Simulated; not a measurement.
# Formation energy and levels of the vacancy V_H (site 2) in BaH2 (Pnma)

Charge states of V_H (site 2) in BaH2 (Pnma), set against the band edges. Model: a cell of 72 host atoms with 1 H taken out.

Method: place-levels on PBEsol runs: charge-transition levels and formation energies with image-charge correction and potential alignment at the atomic sites.

## (1) The starting structure

The cell holds 71 atoms: 24 Ba and 47 H. Cell: a = 13.286 Å, b = 12.337 Å, c = 7.708 Å, α = 90.0°, β = 90.0°, γ = 90.0°. It derives from BaH2 (space group Pnma). Nearest the centre at fractional (0.513, 0.417, 0.812): Ba51 at 2.78 Å, Ba4 at 2.87 Å, Ba16 at 2.87 Å, Ba38 at 2.94 Å, Ba50 at 2.94 Å, H11 at 3.00 Å, H23 at 3.00 Å, H59 at 3.07 Å.

Coordinates:

```xyz
71
Lattice="13.2857 0.0000 0.0000 0.0000 12.3370 0.0000 0.0000 0.0000 7.7080" Properties=species:S:1:pos:R:3 pbc="T T T"
Ba    5.0525    1.0281    2.9954
Ba    1.5903    3.0843    4.7126
Ba    1.7311    1.0281    0.8586
Ba    4.9117    3.0843    6.8494
H     3.5007    1.0281    5.2995
H     3.1422    3.0843    2.4085
H     0.1793    1.0281    6.2626
H     6.4636    3.0843    1.4455
H     2.3351    3.0843    7.1547
H     4.3078    1.0281    0.5534
H     5.6565    3.0843    4.4074
H     0.9863    1.0281    3.3007
Ba    5.0525    5.1404    2.9954
Ba    1.5903    7.1966    4.7126
Ba    1.7311    5.1404    0.8586
Ba    4.9117    7.1966    6.8494
H     3.5007    5.1404    5.2995
H     3.1422    7.1966    2.4085
H     0.1793    5.1404    6.2626
H     6.4636    7.1966    1.4455
H     2.3351    7.1966    7.1547
H     4.3078    5.1404    0.5534
H     5.6565    7.1966    4.4074
H     0.9863    5.1404    3.3007
Ba    5.0525    9.2528    2.9954
Ba    1.5903   11.3090    4.7126
Ba    1.7311    9.2528    0.8586
Ba    4.9117   11.3090    6.8494
H     3.5007    9.2528    5.2995
H     3.1422   11.3090    2.4085
H     0.1793    9.2528    6.2626
H     6.4636   11.3090    1.4455
H     2.3351   11.3090    7.1547
H     4.3078    9.2528    0.5534
H     5.6565   11.3090    4.4074
H     0.9863    9.2528    3.3007
Ba   11.6954    1.0281    2.9954
Ba    8.2332    3.0843    4.7126
Ba    8.3739    1.0281    0.8586
Ba   11.5546    3.0843    6.8494
H    10.1435    1.0281    5.2995
H     9.7850    3.0843    2.4085
H     6.8221    1.0281    6.2626
H    13.1064    3.0843    1.4455
H     8.9779    3.0843    7.1547
H    10.9506    1.0281    0.5534
H    12.2993    3.0843    4.4074
H     7.6292    1.0281    3.3007
Ba   11.6954    5.1404    2.9954
Ba    8.2332    7.1966    4.7126
Ba    8.3739    5.1404    0.8586
Ba   11.5546    7.1966    6.8494
H    10.1435    5.1404    5.2995
H     9.7850    7.1966    2.4085
H    13.1064    7.1966    1.4455
H     8.9779    7.1966    7.1547
H    10.9506    5.1404    0.5534
H    12.2993    7.1966    4.4074
H     7.6292    5.1404    3.3007
Ba   11.6954    9.2528    2.9954
Ba    8.2332   11.3090    4.7126
Ba    8.3739    9.2528    0.8586
Ba   11.5546   11.3090    6.8494
H    10.1435    9.2528    5.2995
H     9.7850   11.3090    2.4085
H     6.8221    9.2528    6.2626
H    13.1064   11.3090    1.4455
H     8.9779   11.3090    7.1547
H    10.9506    9.2528    0.5534
H    12.2993   11.3090    4.4074
H     7.6292    9.2528    3.3007
```

Known beforehand: the electronic dielectric constant, (4.57, 4.49, 4.71), and the static one, (10.33, 10.22, 11.39), computed on the host (DFPT, PBEsol).

The cell's shortest repeat is 7.7 Å.

## (2) What was run first

Levels follow from differences of total energies between charge states, each relaxed by itself.

Each atom starts 0.05 Å or so off its site in a random direction: a symmetric start keeps its symmetry, and would miss off-centre moves and Jahn–Teller distortions. Forces are taken at one point at (¼, ¼, ¼). The cell holds 1 electron more than the neutral one, with a uniform background that keeps it neutral on the whole.

One state's input; the others differ in charge, spin, start and seed, and in occupations where the table says so.

File qm1.relax/input.yaml:

```yaml
crystal:
  lattice:
    - [6.64284391, 0.0, 0.0]
    - [0.0, 4.11234819, 0.0]
    - [0.0, 0.0, 7.70803586]
  atoms:
    - { symbol: Ba, position: [0.76059689, 0.25, 0.38860792] }
    - { symbol: Ba, position: [0.23940311, 0.75, 0.61139208] }
    - { symbol: Ba, position: [0.26059689, 0.25, 0.11139208] }
    - { symbol: Ba, position: [0.73940311, 0.75, 0.88860792] }
    - { symbol: H, position: [0.52698414, 0.25, 0.68752837] }
    - { symbol: H, position: [0.47301586, 0.75, 0.31247163] }
    - { symbol: H, position: [0.02698414, 0.25, 0.81247163] }
    - { symbol: H, position: [0.97301586, 0.75, 0.18752837] }
    - { symbol: H, position: [0.35151823, 0.75, 0.92820993] }
    - { symbol: H, position: [0.64848177, 0.25, 0.07179007] }
    - { symbol: H, position: [0.85151823, 0.75, 0.57179007] }
    - { symbol: H, position: [0.14848177, 0.25, 0.42820993] }
  supercell: [2, 3, 1]
  defects: [{ vacancy: 54 }]
total_charge: -1
basis:
  ecutwfc: 420
  xc_grid: 2
hamiltonian:
  xc: pbesol
kpoints:
  mp_grid: { grid: [1, 1, 1], shift: [0.25, 0.25, 0.25] }
scf:
  occupations: { method: fixed }
  max_iter: 100
output:
  forces: true
  charged_corrections:
    epsilon: [4.57, 4.49, 4.71]
    static_epsilon: [10.33, 10.22, 11.39]
relax:
  f_tol: 0.02
  max_steps: 80
  random_displacement: { amplitude: 0.05, seed: 7243 }
checkpoint:
  write: "../qm1.relax.run"
  compress: false
  write_wavefunctions: true
  write_every: 100000
```

The run is started by

```console
dft run input.yaml --threads 4 --pin off --max-ram 6594MiB --backend cpu --events-out ev --progress --plain --runs-dir out
```

The relaxed structure is kept and the sampling changed to a 2×2×2 shifted mesh.

The run of this state that the levels use, under PBEsol:

File qm1.point/input.yaml:

```yaml
crystal:
  checkpoint: "../qm1.relax.run"
  host: checkpoint
total_charge: -1
basis:
  ecutwfc: 420
  xc_grid: 2
hamiltonian:
  xc: pbesol
kpoints:
  mp_grid: { grid: [2, 2, 2], shift: [0.5, 0.5, 0.5] }
scf:
  occupations: { method: fermi_dirac, width: 0.01 }
  max_iter: 100
output:
  forces: true
  eigenvalues: true
  charged_corrections:
    epsilon: [4.57, 4.49, 4.71]
    static_epsilon: [10.33, 10.22, 11.39]
    defect_position: [0.514081, 0.416667, 0.819177]
  eigenstates: { localisation: true }
  populations: true
  band_densities: [{ bands: [v1, v1] }, { bands: [c1, c1] }]
  write_density: true
  write_potential: true
  volumetric_format: npy
checkpoint:
  read: "../qm1.relax.run"
  write: "../qm1.point.run"
  compress: false
  write_wavefunctions: false
  write_every: 100000
```

Relaxations under PBEsol at one point at (¼, ¼, ¼); times on 4 threads of Arm Neoverse N1, shared host:

```
charge  moment (μB)  occupations    outcome  steps  largest displacement against the far atoms (Å)     time
    −1            0        fixed  converged      5                                            0.07  1.7 min
     0            1        fixed  converged      4                                            0.07  2.9 min
    +1            0        fixed  converged      4                                            0.21     86 s
```

Single points under PBEsol at a 2×2×2 shifted mesh; times on 4 threads of Arm Neoverse N1, shared host:

```
charge  moment (μB)  occupations    outcome     time
    −1            0  fermi-dirac  converged  2.6 min
     0            1  fermi-dirac  converged  5.3 min
    +1            0  fermi-dirac  converged  2.2 min
```

Distances (Å) from the ideal centre to the nearest atoms after relaxation with PBEsol:

```csv
charge,moment (μB),1.,2.,3.,4.,5.,6.
−1,0,Ba 2.81,Ba 2.91,Ba 2.92,Ba 2.98,Ba 2.99,H 2.99
0,1,Ba 2.85,Ba 2.92,Ba 2.92,H 2.97,H 2.98,Ba 2.99
+1,0,H 2.86,H 2.86,H 2.90,H 2.92,H 2.92,Ba 2.97
```

## (3) Placing the levels, PBEsol

A charged cell interacts with its images and the background, and its potential has another zero than the host's. place-levels removes the first by a point-charge model, screened by the static dielectric constant since the ions have relaxed around the charge, and the second by comparing potentials at atoms far from the defect.

The host is a run of the defect-free crystal in the same cutoffs, grids and k-points, so that basis and sampling errors cancel in part in the differences. The host is run in a cell of 12 atoms on a matching mesh. Its band edges are searched through the zone by a band path, so the gap is smaller than, or equal to, that on the mesh. Chemical potentials are energies per atom of H (H2 molecule), run with the same functional and cutoff.

File levels.point.yaml:

```yaml
host:
  run: host.point.run
states: [qm1.point.run, q0_M1.point.run, qp1.point.run]
geometry_from:
  qm1.point.run: qm1.relax.run
  q0_M1.point.run: q0_M1.relax.run
  qp1.point.run: qp1.relax.run
  host.point.run: host.relax.run
chemical_potentials:
  H:
    energy: -15.609288
    dataset: "<sha256 of the dataset>"
```

The run is started by

```console
dft place-levels levels.point.yaml -- --threads 4 --pin off --max-ram 6594MiB
```

Output:

```text
[... repeated set-up lines and file paths are left out, and long positions are rounded to six places ...]
(+1/0) 1.772 eV above the valence edge, 0.729 eV under the conduction edge
(0/-1) 2.632 eV above the valence edge (+2.692 eV without the band-filling correction), in the conduction band
formation energy of charge +1: -0.742 eV with the Fermi level at the valence edge
formation energy of charge 0: +1.030 eV with the Fermi level at the valence edge
formation energy of charge -1: +3.662 eV with the Fermi level at the valence edge
  edges by pbesol, gap 2.502 eV; the host is sampled to repeats of 29.09 Å
  the defect's cells are sampled to repeats of 29.09 Å, like sampling
  charge +1: -141482.3976 eV with its correction of +0.148 eV, at epsilon [10.33, 10.22, 11.39], aligned at sites: -0.0091 eV, mean over 55 atomic sites at or beyond 3.85 Å from the host's site at [0.5135, 0.4167, 0.8125] by the defect at [0.5141, 0.4167, [...]
  charge 0: +0.000 eV for its dipole among its images, +0.000 omitted
  charge -1: -141467.4279 eV with its correction of +0.151 eV, at epsilon [10.33, 10.22, 11.39], aligned at sites: +0.0068 eV, mean over 55 atomic sites at or beyond 3.85 Å from the host's site at [0.5135, 0.4167, 0.8125] by the defect at [0.5141, 0.4167, [...]
  of states[2] (qp1.point.run): how wide its charge is, is not read beside other atoms or cores, and a band state would take no correction. [...]
  of states[0] (qm1.point.run): how wide its charge is, is not read beside other atoms or cores, and a band state would take no correction. [...]
```

Wall time 0.36 s (4 threads of Arm Neoverse N1, shared host).

Under PBEsol the gap is 2.50 eV, (+1/0) 1.77, (0/−1) 2.63 (outside the gap) (with band filling) eV.

Levels between the charges placed, in eV above the valence top:

```csv
,gap (eV),(+1/0),(0/−1)
PBEsol,2.50,1.77,2.63
```

Corrections by state:

```
charge  moment (μB)  image terms and alignment (eV)  band filling (eV)                                  ε used  over the lowest of its charge, as the program ranks them, band filling apart (eV)
    +1          0.0                           0.148                  -  principal values (10.22, 10.33, 11.39)                                                                              0.000
     0          1.0                           0.000                  -                                       -                                                                              0.000
    −1          0.0                           0.151             -0.061  principal values (10.22, 10.33, 11.39)                                                                              0.000
```

From the program's caveats on the states, each cut to its opening words:

- charge +1, −1: how wide its charge is, is not read beside other atoms or cores, and a band state would take no correction
- charge −1: a band-filling correction moves a carrier to the host's band edge, which changes its energy by -0.061 eV

Chemical potentials of the elements' reference phases, run alike. Formation energy by charge state (elemental references; gap 2.50 eV):

```csv
charge,at valence top (eV),at conduction bottom (eV),correction included (eV)
+1,-0.74,1.76,0.15
0,1.03,1.03,0.00
−1,3.66,1.16,0.09
```

Fermi level (eV), lowest formation energy (eV) and a bar from the least value:
```
     0.00      -0.74 
     0.23      -0.52 ####
     0.45      -0.29 ########
     0.68      -0.06 ############
     0.91       0.17 ###############
     1.14       0.39 ###################
     1.37       0.62 #######################
     1.59       0.85 ###########################
     1.82       1.03 ##############################
     2.05       1.03 ##############################
     2.27       1.03 ##############################
     2.50       1.03 ##############################
```

## (4) The same at the relaxations' own k-points

The relaxations' own energies give the levels at their sampling, for comparison.

File levels.relax_mesh.yaml:

```yaml
host:
  run: host.relax.run
states: [qm1.relax.run, q0_M1.relax.run, qp1.relax.run]
chemical_potentials:
  H:
    energy: -15.609288
    dataset: "<sha256 of the dataset>"
```

The run is started by

```console
dft place-levels levels.relax_mesh.yaml -- --threads 4 --pin off --max-ram 6594MiB
```

Output:

```text
(+1/0) 1.773 eV above the valence edge, 0.729 eV under the conduction edge
[...]
formation energy of charge +1: -0.742 eV with the Fermi level at the valence edge
formation energy of charge 0: +1.031 eV with the Fermi level at the valence edge
formation energy of charge -1: +3.671 eV with the Fermi level at the valence edge
  edges by pbesol, gap 2.502 eV; the host is sampled to repeats of 14.55 Å
[... the lines on each state left out ...]
```

Wall time 0.21 s (4 threads).

Levels between neighbouring charges, in eV above the valence top:

|  | gap (eV) | (+1/0) | (0/−1) |
| --- | --- | --- | --- |
| one point at (¼, ¼, ¼) | 2.50 | 1.77 | 2.64 |
| a 2×2×2 shifted mesh | 2.50 | 1.77 | 2.63 |

Going from one point at (¼, ¼, ¼) to a 2×2×2 shifted mesh moves the levels that carry no band-filling term by up to 0.00 eV and formation energies against the elements by up to 0.01 eV; band-filling terms, which differ between samplings, are in these energies.

## (5) Levels against the band edges, r2SCAN

r2SCAN on the same structure is run to see how far the result rests on the functional, though not on the errors that semilocal functionals share; the sampling changes too, to one point at (¼, ¼, ¼), so differences hold both changes.

File qm1.r2scan/input.yaml:

```yaml
crystal:
  checkpoint: "../qm1.relax.run"
  host: checkpoint
total_charge: -1
basis:
  ecutwfc: 500
  xc_grid: 2
hamiltonian:
  xc: r2scan
kpoints:
  mp_grid: { grid: [1, 1, 1], shift: [0.25, 0.25, 0.25] }
scf:
  occupations: { method: fermi_dirac, width: 0.01 }
  max_iter: 100
output:
  forces: true
  eigenvalues: true
  charged_corrections:
    epsilon: [4.57, 4.49, 4.71]
    static_epsilon: [10.33, 10.22, 11.39]
    defect_position: [0.514081, 0.416667, 0.819177]
checkpoint:
  write: "../qm1.r2scan.run"
  compress: false
  write_wavefunctions: false
  write_every: 100000
```

It took 54 s on 4 threads; peak memory 2.3 GiB.

File levels.r2scan.yaml:

```yaml
host:
  run: host.r2scan.run
states: [qm1.r2scan.run, q0_M1.r2scan.run, qp1.r2scan.run]
geometry_from:
  qm1.r2scan.run: qm1.relax.run
  q0_M1.r2scan.run: q0_M1.relax.run
  qp1.r2scan.run: qp1.relax.run
  host.r2scan.run: host.relax.run
chemical_potentials:
  H:
    energy: -15.945667
    dataset: "<sha256 of the dataset>"
```

The run is started by

```console
dft place-levels levels.r2scan.yaml -- --threads 4 --pin off --max-ram 6594MiB
```

Output:

```text
(+1/0) 2.123 eV above the valence edge, 1.026 eV under the conduction edge
(0/-1) 3.301 eV above the valence edge, in the conduction band
formation energy of charge +1: -0.979 eV with the Fermi level at the valence edge
formation energy of charge 0: +1.144 eV with the Fermi level at the valence edge
formation energy of charge -1: +4.445 eV with the Fermi level at the valence edge
  edges by r2scan, gap 3.149 eV; the host is sampled to repeats of 14.55 Å
[... the lines on each state left out ...]
```

The job ended after 0.34 s (4 threads).

Under r2SCAN the gap is 3.15 eV, (+1/0) 2.12, (0/−1) 3.30 (outside the gap) eV.

## (6) Cost and result

Levels between neighbouring charges, in eV above each run's own valence top:

```csv
,gap (eV),(+1/0),(0/−1),CPU time a state at this stage (restarts are quicker than cold starts)
"PBEsol, 2×2×2 shifted mesh",2.50,1.77,2.63,13 min
"r2SCAN on PBEsol structures, (¼, ¼, ¼)",3.15,2.12,3.30,5.8 min
```

## (7) Outcome

| Property | Result |
| --- | --- |
| gap of the host | 2.50 eV (PBEsol) |
| level (plus 1/0) | 1.77 eV above the valence top |
| level (0/minus 1) | 2.63 eV above the valence top, past the conduction bottom (2.69 eV above the valence top without the band-filling term) |
| lowest of the charges placed, just above the valence top (0.02 eV) | +1 |
| lowest of the charges placed, just below the conduction bottom (0.02 eV) | 0 |
| lowest formation energy at mid-gap of the charges run, elemental references | 0.51 eV |

**Reading.** Of the charges placed (−1, 0 and +1), the lowest changes at 1.77 eV (+1/0) above the valence top, in a gap of 2.50 eV. Charges above +1 were not placed, so these runs say nothing of levels that involve them. States placed: +1 at 0 μB; 0 at 1 μB; −1 at 0 μB. Other spin states or structures, where not listed, weren't placed. The program finds carriers beyond a band edge of the host and adds a band-filling term at charge −1 (-0.06 eV); steps to such a charge show no bound level, and a defect level inside a band would be read the same way. Going from one point at (¼, ¼, ¼) to a 2×2×2 shifted mesh moves the levels that carry no band-filling term by up to 0.00 eV and formation energies against the elements by up to 0.01 eV; band-filling terms, which differ between samplings, are in these energies. What this leaves open: the images are only 7.7 Å apart; PBEsol makes the gap too small and tends to spread out bound carriers; spin–orbit coupling, which can matter with heavy atoms, is left out.

[Logs are printed without paths, hosts, clocks, repeated set-up lines and the standing remarks that a program may print on its own settings, such as how far it seeks lower states.]

[Hosts, paths, dates, database ids (printed as entryN), source tags and the programs' standing remarks are cut or masked in the printed files.]

[Where a table of states has a column of steps, it counts the stored structures, which are thinned; the runs took as many ionic steps or more.]

[A defect's name tells the site on which it was built; relaxed atoms can leave that site.]

[For some hosts the program warned that the k-mesh of the response run may be too coarse for force constants and the static dielectric constant; such warnings are not shown here.]
